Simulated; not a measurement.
Planning a GW calculation on MgSiN2 (Pna2_1).

It takes space group Pna2_1 (No. 33, orthorhombic). The conventional cell has a = 5.271 Å, b = 6.469 Å, c = 4.984 Å, α = 90.00°, β = 90.00°, γ = 90.00°. Mg has 4 N at 2.06 to 2.13 Å nearest. Si has 4 N at 1.73 to 1.77 Å nearest. Nearest to N lie 2 Si at 1.73 to 1.74 Å and 2 Mg at 2.06 to 2.07 Å. N has 2 Si at 1.76 to 1.77 Å and 2 Mg at 2.10 to 2.13 Å nearest. Farther neighbours and most contacts between anions are not listed.

```xyz
16
Lattice="5.2708 0.0000 0.0000 0.0000 6.4692 0.0000 0.0000 0.0000 4.9840" Properties=species:S:1:pos:R:3 pbc="T T T"
Mg    0.4453    4.0274    4.9172
Mg    4.8255    2.4418    2.4252
Mg    2.1901    0.7928    2.4252
Mg    3.0807    5.6764    4.9172
Si    0.3653    0.8080    0.0000
Si    4.9055    5.6612    2.4920
Si    2.2701    4.0426    2.4920
Si    3.0007    2.4266    0.0000
N     0.2559    0.6186    1.7304
N     5.0149    5.8506    4.2225
N     2.3795    3.8532    4.2225
N     2.8913    2.6160    1.7304
N     0.5724    4.2390    2.0444
N     4.6984    2.2301    4.5364
N     2.0630    1.0045    4.5364
N     3.2077    5.4647    2.0444
```

The cell and positions come from the Crystallography Open Database and are kept as given unless a step says otherwise.

Runs so far (start LDA, PAW set soft_1 files, 4×2×4 mesh). Times are wall times on 1 × NVIDIA H100 80GB HBM3 (shared by 6 runs) with 3 threads of AMD EPYC 7R13 (Zen 3), shared host, good to a factor of about two.

```
bands summed  cutoff (eV)  gap on the mesh (eV)  time
         201           54                 5.385  21 s
         481          108                 5.665  30 s
```

**Question.** What should the next rung give, with 979 bands and screening to 180 eV, and where is the limit?

The error falls about as one over the bands when the cutoff rises with them. A line through the two highest rungs given predicts 5.768 eV; the run gave 5.775 eV, close to it. The two highest rungs put the limit near 5.881 eV, the pair below near 5.867 eV; their difference is a rough measure of what is unsettled in bands and cutoff; the mesh is a separate error.

Gaps are over the mesh's points; an edge off the mesh would be missed. Limits: not at the basis limit; coarse k mesh.

[Paths, hosts, dates, memory and timing lines, banners, echoed tables and standing remarks are left out of the program output.]

[Logs are printed without paths, hosts, clocks, repeated set-up lines and the standing remarks that a program may print on its own settings, such as how far it seeks lower states.]

[Runs of the session that timed out or met a known fault of the program may be left out.]

[Cells called generated may have been cut or substituted from an entry of the Crystallography Open Database or the Materials Project.]

[Hosts, paths, dates, database ids (printed as entryN), source tags and the programs' standing remarks are cut or masked in the printed files.]
